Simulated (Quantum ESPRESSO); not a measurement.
# TiTe2 (P-3m1): phonons by level of theory, part 2 of 4

Aim: how far do the phonons of TiTe2 (P-3m1) hang on the functional and the potentials?

Quantum ESPRESSO 7.5; DFT LDA, scalar-relativistic, plane waves, GBRV ultrasoft pseudopotentials.

So far. Step 2 (A probe with smearing): No gap opens on this mesh, so smearing is kept; the start stands at -4.0 GPa. Step 4 (Ground state): The cell stands at -0.001 GPa, close enough for phonons.

## 5. Linear response at Γ

At q = 0 one unit cell holds all displacements; symmetry groups them into irreducible representations that are solved one by one. With smeared occupations no response to a homogeneous field can be asked.

Input file ph.in:

```
phonons
 &inputph
    prefix='x',
    outdir='./tmp',
    fildyn='g.dyn',
    tr2_ph=1.0d-18,
    alpha_mix(1)=0.4,
    nmix_ph=8,
 /
0.000000000000 0.000000000000 0.000000000000
```

The run is started by

```sh
OMP_NUM_THREADS=1 mpirun -n 4 ph.x -nk 4 -in ph.in > ph.out
```

Log:

```text
[banners, grids, parts of the stress and lines that vanish by symmetry left out]
[banner, memory and clock lines left out]
Program PHONON v.7.5

     ./tmp/x.save/

     IMPORTANT: XC functional enforced from input :
     Exchange-correlation= PZ
                           (   1   1   0   0   0   0   0)
     Any further DFT definition will be discarded
     Please, verify this is what you really want

     G-vector sticks info

     Check: negative core charge=   -0.000001

     negative rho (up, down):  8.502E-04 0.000E+00
     Reading collected, re-writing distributed wavefunctions in ./tmp/

     Number and degeneracy of irreps per q-point
       N         xq(1)         xq(2)         xq(3)   N irreps
       1   0.000000000   0.000000000   0.000000000       6
        1   2   1   1   2   2

     Calculation of q =    0.0000000   0.0000000   0.0000000

     phonons

     bravais-lattice index     =            0
     lattice parameter (alat)  =       6.9553  a.u.
     unit-cell volume          =     499.3864 (a.u.)^3
     number of atoms/cell      =            3
     number of atomic types    =            2
     kinetic-energy cut-off    =      40.0000  Ry
     charge density cut-off    =     240.0000  Ry
     convergence threshold     =      1.0E-18
     beta                      =       0.4000
     number of iterations used =            8
     Exchange-correlation= PZ
                           (   1   1   0   0   0   0   0)

     celldm(1)=    6.95528  celldm(2)=    0.00000  celldm(3)=    0.00000
     celldm(4)=    0.00000  celldm(5)=    0.00000  celldm(6)=    0.00000

     crystal axes: (cart. coord. in units of alat)
               a(1) = (  1.0000  0.0000  0.0000 )
               a(2) = ( -0.5000  0.8660  0.0000 )
               a(3) = (  0.0000  0.0000  1.7138 )

     reciprocal axes: (cart. coord. in units 2 pi/alat)
               b(1) = (  1.0000  0.5774 -0.0000 )
               b(2) = (  0.0000  1.1547  0.0000 )
               b(3) = (  0.0000 -0.0000  0.5835 )

     Atoms inside the unit cell:

     Cartesian axes

     site n.  atom      mass           positions (alat units)
        1  Ti     47.8670   tau(    1) = (    0.00000    0.00000    0.00000  )
        2  Te    127.6000   tau(    2) = (    0.50000    0.28868    0.46196  )
        3  Te    127.6000   tau(    3) = (   -0.00000    0.57735    1.25184  )

     Computing dynamical matrix for
                    q = (   0.0000000   0.0000000   0.0000000 )

     13 Sym.Ops. (with q -> -q+G )

     G cutoff =  294.0906  (  31259 G-vectors)     FFT grid: ( 36, 36, 60)
     G cutoff =  196.0604  (  16949 G-vectors)  smooth grid: ( 30, 30, 48)

     number of k points=    43  Marzari-Vanderbilt smearing, width (Ry)=  0.0200
                       cart. coord. in units 2pi/alat
        k(    1) = (   0.0000000   0.0000000   0.0000000), wk =   0.0061728
        k(    2) = (   0.0000000   0.0000000   0.1458742), wk =   0.0123457
        k(    3) = (   0.0000000   0.0000000  -0.2917484), wk =   0.0061728
        [... further k-points left out ...]

     PseudoPot. # 1 for Ti read from file:
     ./pseudo/Ti.upf
     Pseudo is Ultrasoft + core correction, Zval = 12.0
     Using radial grid of  851 points,  6 beta functions with:
                l(1) =   0
                l(2) =   0
                l(3) =   1
                l(4) =   1
                l(5) =   2
                l(6) =   2
     Q(r) pseudized with  6 coefficients,  rinner =    1.000   1.000   1.000
                                                       1.000   1.000

     PseudoPot. # 2 for Te read from file:
     ./pseudo/Te.upf
     Pseudo is Ultrasoft + core correction, Zval =  6.0
     Using radial grid of  891 points,  5 beta functions with:
                l(1) =   0
                l(2) =   0
                l(3) =   1
                l(4) =   1
                l(5) =   2
     Q(r) pseudized with  6 coefficients,  rinner =    1.800   1.800   1.800
                                                       1.800   1.800

     Mode symmetry, D_3d (-3m)  point group:

     Atomic displacements:
     There are    6 irreducible representations

     Representation     1      1 modes -  To be done

     Representation     2      2 modes -  To be done

     Representation     3      1 modes -  To be done

     Representation     4      1 modes -  To be done

     Representation     5      2 modes -  To be done

     Representation     6      2 modes -  To be done

     Alpha used in Ewald sum =   2.3000

     negative rho (up, down):  8.502E-04 0.000E+00

     Representation #   1 mode #   1

     Self-consistent Calculation

     Pert. #  1: Fermi energy shift (Ry) =    -5.4600E-01     0.0000E+00

      iter #   1   av.it.:   7.3
      thresh= 1.000E-02 alpha_mix =  0.400 |ddv_scf|^2 =  6.884E-05

     Pert. #  1: Fermi energy shift (Ry) =     1.5834E+00     0.0000E+00

      iter #   2   av.it.:  13.0
      thresh= 8.297E-04 alpha_mix =  0.400 |ddv_scf|^2 =  3.825E-04

     Pert. #  1: Fermi energy shift (Ry) =    -2.3021E-01     0.0000E+00

      iter #   3   av.it.:  11.3
      thresh= 1.956E-03 alpha_mix =  0.400 |ddv_scf|^2 =  5.782E-06

     Pert. #  1: Fermi energy shift (Ry) =    -1.2014E-02     0.0000E+00

      iter #   4   av.it.:  11.3
      thresh= 2.405E-04 alpha_mix =  0.400 |ddv_scf|^2 =  6.592E-09

     Pert. #  1: Fermi energy shift (Ry) =    -9.2763E-03     0.0000E+00

      iter #   5   av.it.:  12.8
      thresh= 8.119E-06 alpha_mix =  0.400 |ddv_scf|^2 =  6.141E-10

     Pert. #  1: Fermi energy shift (Ry) =    -6.8567E-03     0.0000E+00

      iter #   6   av.it.:  12.5
      thresh= 2.478E-06 alpha_mix =  0.400 |ddv_scf|^2 =  2.392E-11

     Pert. #  1: Fermi energy shift (Ry) =    -8.0700E-03     0.0000E+00

      iter #   7   av.it.:  12.8
      thresh= 4.891E-07 alpha_mix =  0.400 |ddv_scf|^2 =  1.005E-13

     Pert. #  1: Fermi energy shift (Ry) =    -8.0806E-03     0.0000E+00

      iter #   8   av.it.:  12.8
      thresh= 3.171E-08 alpha_mix =  0.400 |ddv_scf|^2 =  1.696E-14

     Pert. #  1: Fermi energy shift (Ry) =    -8.0811E-03     0.0000E+00

      iter #   9   av.it.:  12.7
      thresh= 1.302E-08 alpha_mix =  0.400 |ddv_scf|^2 =  7.497E-16

     Pert. #  1: Fermi energy shift (Ry) =    -8.0790E-03     0.0000E+00

      iter #  10   av.it.:  13.2
      thresh= 2.738E-09 alpha_mix =  0.400 |ddv_scf|^2 =  2.531E-17

     Pert. #  1: Fermi energy shift (Ry) =    -8.0793E-03     0.0000E+00

      iter #  11   av.it.:  12.4
      thresh= 5.031E-10 alpha_mix =  0.400 |ddv_scf|^2 =  1.217E-18

     Pert. #  1: Fermi energy shift (Ry) =    -8.0794E-03     0.0000E+00

      iter #  12   av.it.:  13.2
      thresh= 1.103E-10 alpha_mix =  0.400 |ddv_scf|^2 =  3.132E-20

     End of self-consistent calculation

     Convergence has been achieved

     Representation #   2 modes #   2   3

     Self-consistent Calculation
      iter #   1   av.it.:   5.5
      thresh= 1.000E-02 alpha_mix =  0.400 |ddv_scf|^2 =  2.214E-08
      iter #   2   av.it.:  13.4
      thresh= 1.488E-05 alpha_mix =  0.400 |ddv_scf|^2 =  5.294E-09
[...]
End of self-consistent calculation

     Convergence has been achieved

     Representation #   3 mode #   4

     Self-consistent Calculation
[...]
End of self-consistent calculation

     Convergence has been achieved

     Representation #   4 mode #   5

     Self-consistent Calculation
[...]
End of self-consistent calculation

     Convergence has been achieved

     Representation #   5 modes #   6   7

     Self-consistent Calculation
[...]
End of self-consistent calculation

     Convergence has been achieved

     Representation #   6 modes #   8   9

     Self-consistent Calculation
[...]
iter #   4   av.it.:  14.6
      thresh= 4.364E-06 alpha_mix =  0.400 |ddv_scf|^2 =  5.339E-11
      iter #   5   av.it.:  14.3
      thresh= 7.307E-07 alpha_mix =  0.400 |ddv_scf|^2 =  2.054E-12
      iter #   6   av.it.:  14.4
      thresh= 1.433E-07 alpha_mix =  0.400 |ddv_scf|^2 =  1.946E-13
      iter #   7   av.it.:  15.0
      thresh= 4.411E-08 alpha_mix =  0.400 |ddv_scf|^2 =  2.033E-15
      iter #   8   av.it.:  14.6
      thresh= 4.509E-09 alpha_mix =  0.400 |ddv_scf|^2 =  3.236E-17
      iter #   9   av.it.:  13.7
      thresh= 5.689E-10 alpha_mix =  0.400 |ddv_scf|^2 =  5.334E-18
      iter #  10   av.it.:  14.7
      thresh= 2.310E-10 alpha_mix =  0.400 |ddv_scf|^2 =  3.601E-20

     End of self-consistent calculation

     Convergence has been achieved

     Number of q in the star =    1
     List of q in the star:
          1   0.000000000   0.000000000   0.000000000

     Diagonalizing the dynamical matrix

     q = (    0.000000000   0.000000000   0.000000000 )

 **************************************************************************
     freq (    1) =      -0.160996 [THz] =      -5.370238 [cm-1]
     freq (    2) =      -0.160996 [THz] =      -5.370238 [cm-1]
     freq (    3) =      -0.133920 [THz] =      -4.467076 [cm-1]
     freq (    4) =       3.145201 [THz] =     104.912612 [cm-1]
     freq (    5) =       3.145201 [THz] =     104.912612 [cm-1]
     freq (    6) =       4.536699 [THz] =     151.328005 [cm-1]
     freq (    7) =       5.847840 [THz] =     195.062938 [cm-1]
     freq (    8) =       5.847840 [THz] =     195.062938 [cm-1]
     freq (    9) =       8.714913 [THz] =     290.698215 [cm-1]
 **************************************************************************

     Mode symmetry, D_3d (-3m)  point group:

     freq (   1-   2) =         -5.4  [cm-1]   --> E_u  L_3'       I
     freq (   3-   3) =         -4.5  [cm-1]   --> A_2u L_2'       I
     freq (   4-   5) =        104.9  [cm-1]   --> E_g  L_3        R
     freq (   6-   6) =        151.3  [cm-1]   --> A_1g L_1        R
     freq (   7-   8) =        195.1  [cm-1]   --> E_u  L_3'       I
     freq (   9-   9) =        290.7  [cm-1]   --> A_2u L_2'       I
```

The job ended after 3.9 min (4 MPI ranks of Arm Neoverse V1, shared host; 15 min of CPU time).

Read from the output:

```yaml
largest_acoustic_frequency_at_the_zone_centre_before_the_sum_rule: -5.37 cm⁻¹
highest_optical_zone_centre_mode_no_lo_to_term: 290.7 cm⁻¹
lowest_optical_zone_centre_mode: 104.9 cm⁻¹
```

The acoustic modes at Γ come out as far as 5.4 cm⁻¹ from zero, where they should vanish, a small numerical error.

## 6. Modes with the sum rule

A rigid shift of the crystal must cost nothing, but grids and finite bases break this; the acoustic sum rule is imposed before the matrix is diagonalised again.

Input file dynmat.in:

```
 &input
    fildyn='g.dyn',
    asr='crystal',
    fileig='dynmat.eig',
 /
```

The run is started by

```sh
dynmat.x -in dynmat.in > dynmat.out
```

Log:

```text
[banner, memory and clock lines left out]
Program DYNMAT v.7.5

     Reading Dynamical Matrix from file g.dyn
     ...Force constants read
     ...epsilon and Z* not read (not found on file)
     Acoustic Sum Rule: || Z*(ASR) - Z*(orig)|| =    0.000000E+00
     Acoustic Sum Rule: ||dyn(ASR) - dyn(orig)||=    4.176811E-04
     A direction for q was not specified:TO-LO splitting will be absent

     Polarizability (A^3 units)
     multiply by 1.000000 for Clausius-Mossotti correction
         0.000000    0.000000    0.000000
         0.000000    0.000000    0.000000
         0.000000    0.000000    0.000000

     IR activities are in (D/A)^2/amu units

# mode   [cm-1]    [THz]      IR
    1     -0.00   -0.0000    0.0000
    2     -0.00   -0.0000    0.0000
    3      0.00    0.0000    0.0000
    4    104.91    3.1452    0.0000
    5    104.91    3.1452    0.0000
    6    151.33    4.5367    0.0000
    7    195.03    5.8469    0.0000
    8    195.03    5.8469    0.0000
    9    290.70    8.7149    0.0000

[end of the log left out, with the tail of the file of modes that dynmat.x writes under the same name]
```

Run time: 0.46 s. Hardware: 1 thread.

Unit eigenvectors of the mass-weighted matrix after the sum rule; no LO-TO term. Modes at Γ, with each element's share of the kinetic energy:

```csv
mode,frequency (cm⁻¹),symmetry,Ti %,Te %
1,0.0,acoustic,16,84
2,0.0,acoustic,16,84
3,0.0,acoustic,16,84
4,104.9,Eg,0,100
5,104.9,Eg,0,100
6,151.3,A1g,0,100
7,195.0,Eu,84,16
8,195.0,Eu,84,16
9,290.7,A2u,84,16
```

Displacements in mode 5 (104.9 cm⁻¹), the largest set to 1:
```
Ti1  0.00  0.00  0.00
Te2  1.00 -0.20  0.00
Te3 -1.00  0.20  0.00
```

Displacements in mode 8 (195.0 cm⁻¹), the largest set to 1:
```
Ti1  1.00 -0.16  0.00
Te2 -0.19  0.03  0.00
Te3 -0.19  0.03  0.00
```

The rule moves no optical mode by more than 0.1 cm⁻¹.

## 7. Relaxation, PBE, GBRV ultrasoft

Each level has its own equilibrium cell, and frequencies belong to that cell.

The potential files change with the level, under the same file names as before.

This step: DFT PBE, scalar-relativistic, plane waves, GBRV ultrasoft pseudopotentials (Quantum ESPRESSO 7.5).

Input file relax.in:

```
 &control
    calculation='vc-relax',
    prefix='x',
    outdir='./tmp',
    pseudo_dir='./pseudo',
    tprnfor=.true.,
    tstress=.true.,
    forc_conv_thr=2.0d-05,
    etot_conv_thr=1.0d-07,
    nstep=40,
 /
 &system
    ibrav=0,
    nat=3,
    ntyp=2,
    ecutwfc=48,
    ecutrho=288.0,
    occupations='smearing',
    smearing='mv',
    degauss=0.02,
 /
 &electrons
    conv_thr=1.0d-11,
    mixing_beta=0.7,
    electron_maxstep=100,
 /
 &ions
 /
 &cell
    press_conv_thr=0.2,
 /
ATOMIC_SPECIES
 Ti     47.8670  Ti.upf
 Te    127.6000  Te.upf
CELL_PARAMETERS angstrom
     3.680577596    0.000000000    0.000000000
    -1.840288798    3.187473698    0.000000000
     0.000000000    0.000000000    6.307794552
ATOMIC_POSITIONS crystal
 Ti     0.000000000   0.000000000   0.000000000
 Te     0.666666667   0.333333333   0.269553894
 Te     0.333333333   0.666666667   0.730446106
K_POINTS automatic
 9 9 4 0 0 0
```

The run is started by

```sh
OMP_NUM_THREADS=1 mpirun -n 4 pw.x -nk 4 -in relax.in > relax.out
```

Log:

```text
[banners, grids, parts of the stress and lines that vanish by symmetry left out]
[banner, memory and clock lines left out]
Program PWSCF v.7.5

[...]
kinetic-energy cutoff     =      48.0000  Ry
     charge density cutoff     =     288.0000  Ry
     scf convergence threshold =      1.0E-11
[...]
energy convergence thresh.=      1.0E-07
     force convergence thresh. =      2.0E-05
     press convergence thresh. =      2.0E-01
     Exchange-correlation= SLA  PW   PBE  PBE
                           (   1   4   3   4   0   0   0)
[...]
12 Sym. Ops., with inversion, found
[...]
number of k points=    43  Marzari-Vanderbilt smearing, width (Ry)=  0.0200
[...]
End of self-consistent calculation
[...]
the Fermi energy is     9.1012 ev
!    total energy              =    -172.39564657 Ry
[...]
press convergence thresh. =      2.0E-01
     Exchange-correlation= SLA  PW   PBE  PBE
                           (   1   4   3   4   0   0   0)
[...]
12 Sym. Ops., with inversion, found
[...]
number of k points=    43  Marzari-Vanderbilt smearing, width (Ry)=  0.0200
[...]
c_bands:  1 eigenvalues not converged
[...]
End of self-consistent calculation
[...]
the Fermi energy is     7.4521 ev
!    total energy              =    -172.40434366 Ry
[...]
convergence has been achieved in  19 iterations
[...]
atom    1 type  1   force =     0.00000000   -0.00000000    0.00000000
     atom    2 type  2   force =    -0.00000000   -0.00000000   -0.00001091
     atom    3 type  2   force =     0.00000000    0.00000000    0.00001091
     Total force =     0.000015     Total SCF correction =     0.000000
[...]
total   stress  (Ry/bohr**3)                   (kbar)     P=       -0.03
[...]
XML data file, charge density, pseudopotentials, collected wavefunctions
```

Elapsed: 3.1 min, on 4 MPI ranks.

Step by step:

```csv
step,energy less that of the first step (eV),largest force (eV/Å),pressure (GPa),volume (Å³)
1,0.0000,0.3229,5.60,74.00
2,-0.0590,0.0060,3.01,76.13
3,-0.0874,0.2736,0.66,78.66
4,-0.0937,0.3018,0.06,79.65
5,-0.0999,0.2746,-0.27,80.53
6,-0.1064,0.1984,-0.39,81.42
7,-0.1114,0.0582,-0.26,82.39
8,-0.1125,0.0051,-0.09,82.53
9,-0.1139,0.0481,0.14,82.57
10,-0.1154,0.0764,0.33,82.63
11,-0.1170,0.0633,0.36,82.83
12,-0.1178,0.0229,0.19,83.20
13,-0.1180,0.0007,0.04,83.51
14,-0.1180,0.0018,0.00,83.62
15,-0.1180,0.0007,0.00,83.64
16,-0.1180,0.0001,0.00,83.64
17,-0.1183,0.0003,0.00,83.64
```

```csv
"conventional cell, symmetrised",before,after,change
a (Å),3.681,3.785,+2.8 %
b (Å),3.681,3.785,+2.8 %
c (Å),6.308,6.740,+6.9 %
volume (Å³/atom),24.67,27.88,+13.0 %
```

The atoms that moved most (Å, as changes of fractional coordinates times the final cell):

```csv
atom,dx,dy,dz,length
Te3,0.000,0.000,0.097,0.097
Te2,0.000,0.000,-0.097,0.097
```

Final coordinates:

```xyz
3
Lattice="3.7854 0.0000 0.0000 -1.8927 3.2782 0.0000 0.0000 0.0000 6.7403" Properties=species:S:1:pos:R:3 pbc="T T T"
Ti    0.0000    0.0000    0.0000
Te    1.8927    1.0927    1.7195
Te    0.0000    2.1855    5.0208
```

Numbers from this step:

```
volume per atom : 27.88 Å³
pressure        : -0.003000 GPa
```

The volume changes by +13.0 % from the cell with which this run began.

## 8. Self-consistent run for the response, PBE, GBRV ultrasoft

Input file scf.in:

```
 &control
    calculation='scf',
    prefix='x',
    outdir='./tmp',
    pseudo_dir='./pseudo',
    tprnfor=.true.,
    tstress=.true.,
 /
 &system
    ibrav=0,
    nat=3,
    ntyp=2,
    ecutwfc=40.0,
    ecutrho=240.0,
    occupations='smearing',
    smearing='mv',
    degauss=0.02,
 /
 &electrons
    conv_thr=1.0d-12,
    mixing_beta=0.7,
    electron_maxstep=100,
 /
ATOMIC_SPECIES
 Ti     47.8670  Ti.upf
 Te    127.6000  Te.upf
CELL_PARAMETERS angstrom
     3.785364078    0.000000000    0.000000000
    -1.892682039    3.278221455    0.000000000
     0.000000000    0.000000000    6.740251424
ATOMIC_POSITIONS crystal
 Ti     0.000000000   0.000000000   0.000000000
 Te     0.666666667   0.333333333   0.255106155
 Te     0.333333333   0.666666667   0.744893845
K_POINTS automatic
 9 9 4 0 0 0
```

The run is started by

```sh
OMP_NUM_THREADS=1 mpirun -n 4 pw.x -nk 4 -in scf.in > scf.out
```

Log:

```text
[banners, grids, parts of the stress and lines that vanish by symmetry left out]
[banner, memory and clock lines left out]
Program PWSCF v.7.5

[...]
kinetic-energy cutoff     =      40.0000  Ry
     charge density cutoff     =     240.0000  Ry
     scf convergence threshold =      1.0E-12
[...]
Exchange-correlation= SLA  PW   PBE  PBE
                           (   1   4   3   4   0   0   0)
[...]
12 Sym. Ops., with inversion, found
[...]
number of k points=    43  Marzari-Vanderbilt smearing, width (Ry)=  0.0200
[...]
End of self-consistent calculation
[...]
the Fermi energy is     7.4523 ev
!    total energy              =    -172.40429308 Ry
[...]
convergence has been achieved in  18 iterations
[...]
atom    1 type  1   force =     0.00000000   -0.00000000    0.00000000
     atom    2 type  2   force =     0.00000000    0.00000000   -0.00000455
     atom    3 type  2   force =    -0.00000000   -0.00000000    0.00000455
     Total force =     0.000006     Total SCF correction =     0.000000
[...]
total   stress  (Ry/bohr**3)                   (kbar)     P=        0.00
[...]
XML data file, charge density, pseudopotentials, collected wavefunctions
```

The job ended after 16 s (4 MPI ranks).

Read from the output:

```yaml
pressure: 3.33e-4 GPa
```

[end of part 2 of 4]

[Host names and launcher messages were left out of these logs when they were recorded.]

[Logs are printed without paths, hosts, clocks, repeated set-up lines and the standing remarks that a program may print on its own settings, such as how far it seeks lower states.]

[Hosts, paths, dates, database ids (printed as entryN), source tags and the programs' standing remarks are cut or masked in the printed files.]
